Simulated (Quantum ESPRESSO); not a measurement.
Computed results, one entry a study.

```
CsCdF3 (Pm-3m): cell and dielectric tensors by ph.x
1.0
     4.46045    0.00000    0.00000
     0.00000    4.46045    0.00000
     0.00000    0.00000    4.46045
Cs Cd F
1 1 3
Direct
  0.00000 0.00000 0.00000
  0.50000 0.50000 0.50000
  0.00000 0.50000 0.50000
  0.50000 0.00000 0.50000
  0.50000 0.50000 0.00000
# method: Quantum ESPRESSO plane-wave DFT, PBEsol, GBRV 1.5 PBEsol potentials; DFPT dielectric tensors, Born charges and zone-centre modes of the host (and 1 further level or step)
# program: Quantum ESPRESSO 7.5
# settings of one run: pp set GBRV 1.5 PBEsol, k points 6x6x6 Gamma-centred, cutoff 544.228 eV, 25 bands, valence Cs: 9.0, F: 7.0, Cd: 12.0 e, potential kinds Cs: us, F: us, Cd: us, cell from relaxed with Quantum ESPRESSO at this level in an earlier run
# cost: 2 runs, 13 min in all on 4 MPI ranks of AMD EPYC 7571, shared host (the runs of this entry)
# electronic dielectric constant, mean: 2.71
# static dielectric constant, mean: 9.88
# lowest optical mode: 76 cm⁻¹
# highest optical mode without the long-range field: 379 cm⁻¹
```

[Logs are printed without paths, hosts, clocks, repeated set-up lines and the standing remarks that a program may print on its own settings, such as how far it seeks lower states.]

[Hosts, paths, dates, database ids (printed as entryN), source tags and the programs' standing remarks are cut or masked in the printed files.]
